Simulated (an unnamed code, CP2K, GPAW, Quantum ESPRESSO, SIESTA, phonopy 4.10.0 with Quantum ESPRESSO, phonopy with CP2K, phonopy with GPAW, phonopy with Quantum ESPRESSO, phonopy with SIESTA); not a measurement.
# HfO2 (Fm-3m): zone-centre modes from displaced atoms

Wanted: relaxed cell and Γ modes of HfO2 (Fm-3m), from more than one program.

Calculated with Quantum ESPRESSO 7.5; DFT LDA, scalar-relativistic, plane waves, PseudoDojo norm-conserving pseudopotentials (first level).

## Step 1: The starting structure

The structure is cubic, space group Fm-3m (No. 225). Conventional cell: a = 5.115 Å, b = 5.115 Å, c = 5.115 Å, α = 90.00°, β = 90.00°, γ = 90.00°. Hf has 8 O at 2.21 Å nearest. O has 4 Hf at 2.21 Å nearest. Farther neighbours and most contacts between anions are not listed.

Coordinates:

```cif
data_structure
_symmetry_space_group_name_H-M 'P 1'
_symmetry_Int_Tables_number 1
_cell_length_a 3.6169
_cell_length_b 3.6169
_cell_length_c 3.6169
_cell_angle_alpha 60.000
_cell_angle_beta 60.000
_cell_angle_gamma 60.000
_cell_volume 33.46
loop_
_atom_site_label
_atom_site_type_symbol
_atom_site_fract_x
_atom_site_fract_y
_atom_site_fract_z
_atom_site_occupancy
Hf1 Hf 0.00000 0.00000 0.00000 1
O2 O 0.25000 0.25000 0.25000 1
O3 O 0.75000 0.75000 0.75000 1
```

## Step 2: A probe with smearing

A cheap run with smearing and empty bands tells whether the crystal has a gap, which sets the smearing width and the k meshes later on.

This step: DFT LDA, scalar-relativistic, plane waves, PAW; PAW set soft_1 (unnamed code).

input.yaml reads:

```yaml
crystal:
  lattice:
    - [0.0, 2.5575, 2.5575]
    - [2.5575, 0.0, 2.5575]
    - [2.5575, 2.5575, 0.0]
  atoms:
    - { symbol: Hf, position: [0.0, 0.0, 0.0] }
    - { symbol: O, position: [0.25, 0.25, 0.25] }
    - { symbol: O, position: [0.75, 0.75, 0.75] }
kpoints:
  mp_grid: { grid: [6, 6, 6] }
hamiltonian:
  xc: lda
  pseudopotentials: { kind: paw, paw: { folder: soft_1 }, xc_functional: pbe }
scf:
  occupations: { method: gaussian, width: 0.1 }
output:
  forces: true
  stress: true
  eigenvalues: true
```

Command:

```sh
> dft run input.yaml --threads 4 --pin off --max-ram 9216MiB --backend cpu --events-out ev --progress --plain --runs-dir out
```

Numbers of over 12 decimals in the logs are rounded to 6 here.

The log of the run:

```text
Engine: dft, aarch64-unknown-linux-gnu
Pseudopotentials: kind: paw
Pseudopotential: Hf, paw, valence charge 26, recommended cutoff 420 eV (normal), soft_1/Hf.paw
Pseudopotential: O, paw, valence charge 6, recommended cutoff 420 eV (normal), soft_1/O.paw
Functional definition: SPW92
  exchange = slater_x
  correlation = pw_c
Crystal: 3 atoms, lattice volume = 33.456 Å³
Basis set: ecut = 420 eV, 645 PW (Γ)
Bands: 23, of which v1, the nominal top of the filled ones, is band 19 counted from 1 (18 counted from 0)
Symmetry: 48 space group operations
Space group: Fm-3m (ITA 225), of the structure as read, at distance tolerance 3.2e-5 Å
k-points: 16 of 216
Non-local potential: Hf, projectors of the file, l = 0: 3, l = 1: 2, l = 2: 2, l = 3: 3
Non-local potential: O, projectors of the file, l = 0: 2, l = 1: 2, l = 2: 1
PAW form: soft (Blöchl's): semilocal exchange-correlation on the pseudo side does not see the compensation charge
[...]
E_core_change = 2.650931  (= ΣΔE_core)
  E_smearing   = -0.000000  (= −TS)
  E_closure    = 0.000000  (closes the sum)
  Σ components = -16593.501882   (vs F -16593.501882, Δ=0.00e0)
--- Forces (eV/Å), atoms counted from 1 ---
  atom   1  Hf    -0.00000000     0.00000000    -0.00000000
  atom   2  O     -0.00000000    -0.00000000     0.00000000
  atom   3  O     -0.00000000     0.00000000    -0.00000000
  max |Σ_I F_I| component: 1.73e-18 eV/Å
--- Stress (GPa, compression-positive) ---
      -16.458963      -0.000000       0.000000
       -0.000000     -16.458963      -0.000000
        0.000000      -0.000000     -16.458963
  P = ⅓ Tr σ = -16.4590 GPa (-164.590 kbar)
--- Band table (eV; the first three rows and the last of 16) ---
  k-point 0: bands = [... 15 lower, 8.6330, 13.3097, 13.3097, 13.3097, 17.5526, 17.5526, 19.3268, 23.9601]
  k-point 1: bands = [... 15 lower, 9.3413, 12.5516, 12.8496, 12.8496, 17.9945, 17.9945, 20.2770, 22.9405]
  k-point 2: bands = [... 15 lower, 10.6485, 11.3619, 12.2527, 12.2527, 18.3420, 18.3420, 20.4778, 23.0453]
  k-point 15: bands = [... 15 lower, 10.9078, 11.8454, 12.4609, 13.7738, 18.1046, 18.9693, 20.4467, 21.1055]
[key lines of the parts left out:]
SCF converged after 8 iterations
Free energy (F): -16593.501882 eV
Fermi energy:    15.675086 eV
```

Wall time 0.48 s (4 threads of Arm Neoverse V2, shared host); peak memory 0.27 GiB; 1.1 s of CPU time.

Worked out from the results:

```yaml
pressure: -16.46 GPa
gap_on_the_k_mesh: 3.506 eV
volume_per_atom: 11.15 Å³
```

A gap of 3.5 eV opens on this mesh, so the crystal is taken as an insulator; the start stands at -16 GPa.

## Step 3: The level's own cell, Quantum ESPRESSO LDA

A level has its own equilibrium cell, which is sought here; levels that aren't relaxed below take the first one's cell. Plane waves with PseudoDojo NC potentials: the basis doesn't move with the atoms and converges with the cutoff.

This step: DFT LDA, scalar-relativistic, plane waves, PseudoDojo norm-conserving pseudopotentials (Quantum ESPRESSO 7.5).

relax.py reads:

```python
import os
import numpy as np
from ase.io import read, write
from ase.calculators.espresso import Espresso, EspressoProfile
from ase.constraints import FixSymmetry
from ase.optimize import BFGS
from ase.filters import FrechetCellFilter

def calculator(label):
    return Espresso(profile=EspressoProfile(command='mpirun -n 4 pw.x -nk 4', pseudo_dir=os.path.abspath('pseudo')), directory=label,
                    pseudopotentials={'Hf': 'Hf.upf', 'O': 'O.upf'}, kpts=(6, 6, 6),
                    input_data=dict(ecutwfc=88.0, ecutrho=352.0, occupations='smearing', smearing='gaussian', degauss=0.002, conv_thr=1e-10,
                                    mixing_beta=0.7, electron_maxstep=200, tprnfor=True, tstress=True, disk_io='none'))

atoms = read('POSCAR')
atoms.set_constraint(FixSymmetry(atoms, symprec=1e-3))
atoms.calc = calculator('relax')
opt = BFGS(FrechetCellFilter(atoms), trajectory='relax.traj')
if not opt.run(fmax=0.002, steps=80):
    raise RuntimeError('relaxation not converged')
print('cell', atoms.cell.cellpar().round(4), 'volume per atom', round(atoms.get_volume() / len(atoms), 4))
```

POSCAR reads:

```
Hf O 
 1.0000000000000000
     0.0000000000000000    2.5575000000000001    2.5575000000000001
     2.5575000000000001    0.0000000000000000    2.5575000000000001
     2.5575000000000001    2.5575000000000001    0.0000000000000000
 Hf  O  
   1   2
Direct
  0.0000000000000000  0.0000000000000000 -0.0000000000000000
  0.2500000000000000  0.2500000000000000  0.2500000000000000
  0.7500000000000000  0.7500000000000000  0.7500000000000000
```

Command:

```sh
> python relax.py
```

The log of the run:

```text
[clock times left out]
Step          Energy          fmax
BFGS:    0    -2440.929704        1.533089
BFGS:    1    -2441.019353        1.194592
BFGS:    2    -2441.145053        0.148034
BFGS:    3    -2441.146812        0.011821
BFGS:    4    -2441.146822        0.000178
cell [ 3.5084  3.5084  3.5084 60.     60.     60.    ] volume per atom 10.179
```

The steps of the relaxation:

| step | energy less that of the first step (eV) | volume (Å³) |
| --- | --- | --- |
| 1 | 0.0000 | 33.46 |
| 2 | -0.0896 | 32.73 |
| 3 | -0.2153 | 30.30 |
| 4 | -0.2171 | 30.56 |
| 5 | -0.2171 | 30.54 |

| conventional cell, symmetrised | before | after | change |
| --- | --- | --- | --- |
| a (Å) | 5.115 | 4.962 | -3.0 % |
| b (Å) | 5.115 | 4.962 | -3.0 % |
| c (Å) | 5.115 | 4.962 | -3.0 % |
| volume (Å³/atom) | 11.15 | 10.18 | -8.7 % |

Final coordinates:

```
CELL_PARAMETERS angstrom
0.00000 2.48084 2.48084
2.48084 0.00000 2.48084
2.48084 2.48084 0.00000
ATOMIC_POSITIONS crystal
Hf 0.00000 0.00000 0.00000
O 0.25000 0.25000 0.25000
O 0.75000 0.75000 0.75000
```

Numbers from this step:

```
volume per atom : 10.18 Å³
```

The cutoff is raised for this step, since the stress converges more slowly than the forces and a low one would shrink the cell.

## Step 4: Forces on displaced atoms, Quantum ESPRESSO LDA (own cell)

At the zone centre all cells move alike, so single atoms of the unit cell are moved, by 0.02 Å along the few directions that symmetry leaves unlike.

forces.py reads:

```python
import os
import numpy as np
from ase.io import read, write
from ase.calculators.espresso import Espresso, EspressoProfile
from glob import glob

def calculator(label):
    return Espresso(profile=EspressoProfile(command='mpirun -n 4 pw.x -nk 4', pseudo_dir=os.path.abspath('pseudo')), directory=label,
                    pseudopotentials={'Hf': 'Hf.upf', 'O': 'O.upf'}, kpts=(6, 6, 6),
                    input_data=dict(ecutwfc=72.0, ecutrho=288.0, occupations='smearing', smearing='gaussian', degauss=0.002, conv_thr=1e-10,
                                    mixing_beta=0.7, electron_maxstep=200, tprnfor=True, tstress=False, disk_io='none'))

forces = []
for name in sorted(glob('POSCAR-*')):
    atoms = read(name, format='vasp')
    atoms.calc = calculator(name.replace('POSCAR', 'disp'))
    forces.append(atoms.get_forces())
    print(name, 'energy', round(atoms.get_potential_energy(), 6), 'eV  largest force', round(float(abs(forces[-1]).max()), 5), 'eV/A', flush=True)
np.save('forces.npy', np.array(forces))
```

POSCAR reads:

```
Hf O 
 1.0000000000000000
     0.0000000000000000    2.4808379000000005    2.4808379000000005
     2.4808379000000000    0.0000000000000000    2.4808379000000005
     2.4808379000000000    2.4808379000000005    0.0000000000000000
 Hf  O  
   1   2
Direct
  0.0000000000000000  0.0000000000000000  0.0000000000000000
  0.2500000000000000  0.2500000000000000  0.2500000000000000
  0.7500000000000000  0.7500000000000000  0.7500000000000000
```

displace.py reads:

```python
import phonopy
from phonopy.interface.calculator import read_crystal_structure, write_supercells_with_displacements

cell, info = read_crystal_structure('POSCAR', interface_mode='vasp')
ph = phonopy.Phonopy(cell, supercell_matrix=[1, 1, 1], primitive_matrix='P')
ph.generate_displacements(distance=0.02)
write_supercells_with_displacements('vasp', ph.supercell, ph.supercells_with_displacements)
ph.save('phonopy_disp.yaml')
print(len(ph.supercells_with_displacements), 'displaced supercells of', len(ph.supercell), 'atoms')
```

Command:

```sh
> python displace.py
> python forces.py
```

The log of the run:

```text
POSCAR-001 energy -2441.126348 eV  largest force 0.09491 eV/A
POSCAR-002 energy -2441.125154 eV  largest force 0.17919 eV/A
```

The largest force components lie between 0.095 and 0.18 eV/Å.

## Step 5: Force constants by phonopy, Quantum ESPRESSO LDA (own cell)

Forces over shifts give the constants, symmetry fills in the rest, and the drift of the forces is removed so that the acoustic modes vanish at Γ.

phonons.py reads:

```python
import numpy as np
import phonopy

ph = phonopy.load('phonopy_disp.yaml', produce_fc=False, is_nac=False)
f = np.load('forces.npy')
ph.forces = f - f.mean(axis=1, keepdims=True)
ph.produce_force_constants()
ph.symmetrize_force_constants()
ph.run_qpoints([[0, 0, 0]])
print('THz', np.round(ph.qpoints.frequencies[0], 3))
ph.set_irreps([0, 0, 0], degeneracy_tolerance=0.05)
ph.show_irreps()
```

Command:

```sh
> python phonons.py
```

The log of the run:

```text
THz [-0.    -0.    -0.     7.772  7.772  7.772 18.329 18.329 18.329]

-------------------------------
  Irreducible representations
-------------------------------
q-point: [0. 0. 0.]
Point group: m-3m
Point group at q-point: m-3m

Original rotation matrices:

     1         2         3         4         5         6
 --------  --------  --------  --------  --------  --------
  1  0  0  -1  0  0   1  1  1  -1 -1 -1   0  1  0   0 -1  0
  0  1  0   0 -1  0   0  0 -1   0  0  1   1  0  0  -1  0  0
  0  0  1   0  0 -1  -1  0  0   1  0  0  -1 -1 -1   1  1  1

     7         8         9        10        11        12
 --------  --------  --------  --------  --------  --------
  0  0 -1   0  0  1  -1 -1 -1   1  1  1   0 -1  0   0  1  0
  1  1  1  -1 -1 -1   0  0  1   0  0 -1  -1  0  0   1  0  0
  0 -1  0   0  1  0   0  1  0   0 -1  0   0  0 -1   0  0  1

    13        14        15        16        17        18
 --------  --------  --------  --------  --------  --------
  0  0  1   0  0 -1  -1  0  0   1  0  0   0  0  1   0  0 -1
 -1 -1 -1   1  1  1   0 -1  0   0  1  0   1  0  0  -1  0  0
  1  0  0  -1  0  0   1  1  1  -1 -1 -1   0  1  0   0 -1  0

    19        20        21        22        23        24
 --------  --------  --------  --------  --------  --------
 -1  0  0   1  0  0  -1 -1 -1   1  1  1   0 -1  0   0  1  0
  1  1  1  -1 -1 -1   0  1  0   0 -1  0   0  0 -1   0  0  1
  0  0 -1   0  0  1   1  0  0  -1  0  0   1  1  1  -1 -1 -1

    25        26        27        28        29        30
 --------  --------  --------  --------  --------  --------
  0  1  0   0 -1  0   0  0 -1   0  0  1   1  0  0  -1  0  0
 -1 -1 -1   1  1  1   0 -1  0   0  1  0   0  0  1   0  0 -1
  0  0  1   0  0 -1  -1  0  0   1  0  0  -1 -1 -1   1  1  1

    31        32        33        34        35        36
 --------  --------  --------  --------  --------  --------
  1  1  1  -1 -1 -1   0  1  0   0 -1  0   0  0 -1   0  0  1
[...]
37        38        39        40        41        42
 --------  --------  --------  --------  --------  --------
[...]
43        44        45        46        47        48
 --------  --------  --------  --------  --------  --------
[...]
Transformation matrix:

 0.000  0.500  0.500
 0.500  0.000  0.500
 0.500  0.500  0.000

Rotation matrices after transformation matrix:

     E         i        C4        S4       C4^2       sgh
 --------  --------  --------  --------  --------  --------
[...]
C4        S4       C4^2       sgh       C2        sgd
 --------  --------  --------  --------  --------  --------
[...]
C4^2       sgh       C2        sgd       C3        S6
 --------  --------  --------  --------  --------  --------
[...]
C2        sgd       C3        S6        C4        S4
 --------  --------  --------  --------  --------  --------
[...]
C3        S6        C2        sgd       C3        S6
 --------  --------  --------  --------  --------  --------
[...]
C4        S4        C3        S6        C4        S4
 --------  --------  --------  --------  --------  --------
[...]
0  1  0   0 -1  0   0  0  1   0  0 -1   0  0  1   0  0 -1
  1  0  0  -1  0  0   1  0  0  -1  0  0   0 -1  0   0  1  0

    C3        S6        C2        sgd       C3        S6
 --------  --------  --------  --------  --------  --------
  0 -1  0   0  1  0  -1  0  0   1  0  0   0 -1  0   0  1  0
  0  0  1   0  0 -1   0  0  1   0  0 -1   0  0 -1   0  0  1
 -1  0  0   1  0  0   0  1  0   0 -1  0   1  0  0  -1  0  0

    C2        sgd       C3        S6        C4        S4
 --------  --------  --------  --------  --------  --------
 -1  0  0   1  0  0   0  1  0   0 -1  0   1  0  0  -1  0  0
  0  0 -1   0  0  1   0  0 -1   0  0  1   0  0 -1   0  0  1
  0 -1  0   0  1  0  -1  0  0   1  0  0   0  1  0   0 -1  0

Character table:

  1 (  -0.000): T1u
    ( 3,   0.0) ( 3, 180.0) ( 1,   0.0) ( 1, 180.0) ( 1, 180.0) ( 1,   0.0)
    ( 1,   0.0) ( 1, 180.0) ( 1, 180.0) ( 1,   0.0) ( 1, 180.0) ( 1,   0.0)
    ( 1, 180.0) ( 1,   0.0) ( 1, 180.0) ( 1,   0.0) ( 0,   0.0) ( 0,   0.0)
    ( 1, 180.0) ( 1,   0.0) ( 0,   0.0) ( 0,   0.0) ( 1,   0.0) ( 1, 180.0)
    ( 0,   0.0) ( 0,   0.0) ( 1, 180.0) ( 1,   0.0) ( 0,   0.0) ( 0,   0.0)
    ( 1,   0.0) ( 1, 180.0) ( 0,   0.0) ( 0,   0.0) ( 1,   0.0) ( 1, 180.0)
    ( 0,   0.0) ( 0,   0.0) ( 1, 180.0) ( 1,   0.0) ( 0,   0.0) ( 0,   0.0)
    ( 1, 180.0) ( 1,   0.0) ( 0,   0.0) ( 0,   0.0) ( 1,   0.0) ( 1, 180.0)

  4 (   7.772): T1u
    ( 3,   0.0) ( 3, 180.0) ( 1,   0.0) ( 1, 180.0) ( 1, 180.0) ( 1,   0.0)
    ( 1,   0.0) ( 1, 180.0) ( 1, 180.0) ( 1,   0.0) ( 1, 180.0) ( 1,   0.0)
    ( 1, 180.0) ( 1,   0.0) ( 1, 180.0) ( 1,   0.0) ( 0,   0.0) ( 0,   0.0)
    ( 1, 180.0) ( 1,   0.0) ( 0,   0.0) ( 0,   0.0) ( 1,   0.0) ( 1, 180.0)
    ( 0,   0.0) ( 0,   0.0) ( 1, 180.0) ( 1,   0.0) ( 0,   0.0) ( 0,   0.0)
    ( 1,   0.0) ( 1, 180.0) ( 0,   0.0) ( 0,   0.0) ( 1,   0.0) ( 1, 180.0)
    ( 0,   0.0) ( 0,   0.0) ( 1, 180.0) ( 1,   0.0) ( 0,   0.0) ( 0,   0.0)
    ( 1, 180.0) ( 1,   0.0) ( 0,   0.0) ( 0,   0.0) ( 1,   0.0) ( 1, 180.0)

  7 (  18.329): T2g
    ( 3,   0.0) ( 3,   0.0) ( 1, 180.0) ( 1, 180.0) ( 1, 180.0) ( 1, 180.0)
    ( 1, 180.0) ( 1, 180.0) ( 1, 180.0) ( 1, 180.0) ( 1,   0.0) ( 1,   0.0)
    ( 1, 180.0) ( 1, 180.0) ( 1,   0.0) ( 1,   0.0) ( 0,   0.0) ( 0,   0.0)
    ( 1,   0.0) ( 1,   0.0) ( 0,   0.0) ( 0,   0.0) ( 1, 180.0) ( 1, 180.0)
    ( 0,   0.0) ( 0,   0.0) ( 1,   0.0) ( 1,   0.0) ( 0,   0.0) ( 0,   0.0)
    ( 1, 180.0) ( 1, 180.0) ( 0,   0.0) ( 0,   0.0) ( 1, 180.0) ( 1, 180.0)
    ( 0,   0.0) ( 0,   0.0) ( 1,   0.0) ( 1,   0.0) ( 0,   0.0) ( 0,   0.0)
    ( 1,   0.0) ( 1,   0.0) ( 0,   0.0) ( 0,   0.0) ( 1, 180.0) ( 1, 180.0)
```

Numbers from this step:

* highest optical zone-centre mode (no LO-TO term): 611.4 cm⁻¹
* lowest optical zone-centre mode: 259.3 cm⁻¹

No LO-TO term; unit eigenvectors of the mass-weighted matrix. Modes at Γ, with each element's share of the kinetic energy:

| mode | frequency (cm⁻¹) | symmetry | Hf % | O % |
| --- | --- | --- | --- | --- |
| 1 | 0.0 | T1u | 85 | 15 |
| 2 | 0.0 | T1u | 85 | 15 |
| 3 | 0.0 | T1u | 85 | 15 |
| 4 | 259.3 | T1u | 15 | 85 |
| 5 | 259.3 | T1u | 15 | 85 |
| 6 | 259.3 | T1u | 15 | 85 |
| 7 | 611.4 | T2g | 0 | 100 |
| 8 | 611.4 | T2g | 0 | 100 |
| 9 | 611.4 | T2g | 0 | 100 |

Displacements in mode 6 (259.3 cm⁻¹), the largest set to 1:
```
Hf1  0.00 -0.18 -0.02
O2   0.00  1.00  0.11
O3   0.00  1.00  0.11
```

Displacements in mode 9 (611.4 cm⁻¹), the largest set to 1:
```
Hf1  0.00  0.00  0.00
O2   0.14 -0.19  1.00
O3  -0.14  0.19 -1.00
```

The lowest optical mode at Γ lies at 259 cm⁻¹.

## Step 6: Displaced cells, GPAW LDA szp(dzp)

Atomic orbitals (szp(dzp)) on a grid make a smaller and less complete basis than plane waves.

This step: DFT LDA, scalar-relativistic, numerical atomic orbitals (szp(dzp)), GPAW PAW setups (GPAW 26.7.0).

forces.py reads:

```python
import os
import numpy as np
from ase.io import read, write
from gpaw import GPAW, FermiDirac
from glob import glob
from ase.parallel import parprint, world

def calculator(label):
    return GPAW(mode='lcao', basis='szp(dzp)', h=0.14, xc='LDA', kpts={'size': (8, 8, 8), 'gamma': True},
                occupations=FermiDirac(0.01), convergence={'density': 1e-7}, maxiter=200, txt=label + '.txt')

forces = []
for name in sorted(glob('POSCAR-*')):
    atoms = read(name, format='vasp')
    atoms.calc = calculator(name.replace('POSCAR', 'disp'))
    forces.append(atoms.get_forces())
    parprint(name, 'energy', round(atoms.get_potential_energy(), 6), 'eV  largest force', round(float(abs(forces[-1]).max()), 5), 'eV/A', flush=True)
if world.rank == 0:
    np.save('forces.npy', np.array(forces))
```

POSCAR is that of step 4.

displace.py is that of step 4.

Command:

```sh
> python displace.py
> mpirun -n 4 gpaw python forces.py
```

The log of the run:

```text
POSCAR-001 energy -28.772284 eV  largest force 0.13422 eV/A
POSCAR-002 energy -28.772166 eV  largest force 0.23692 eV/A
```

Numbers from this step:

```yaml
net_force_left_over_by_displaced_cell: 6.40e-4, 0.032 eV/Å
```

The largest force components lie between 0.13 and 0.24 eV/Å. The forces don't sum to zero: up to 0.032 eV/Å is left over, a ripple of the grid that the frequencies inherit.

(Continued in part 2 of 3.)

[Host names and launcher messages were left out of these logs when they were recorded.]

[Logs are printed without paths, hosts, clocks, repeated set-up lines and the standing remarks that a program may print on its own settings, such as how far it seeks lower states.]

[Hosts, paths, dates, database ids (printed as entryN), source tags and the programs' standing remarks are cut or masked in the printed files.]
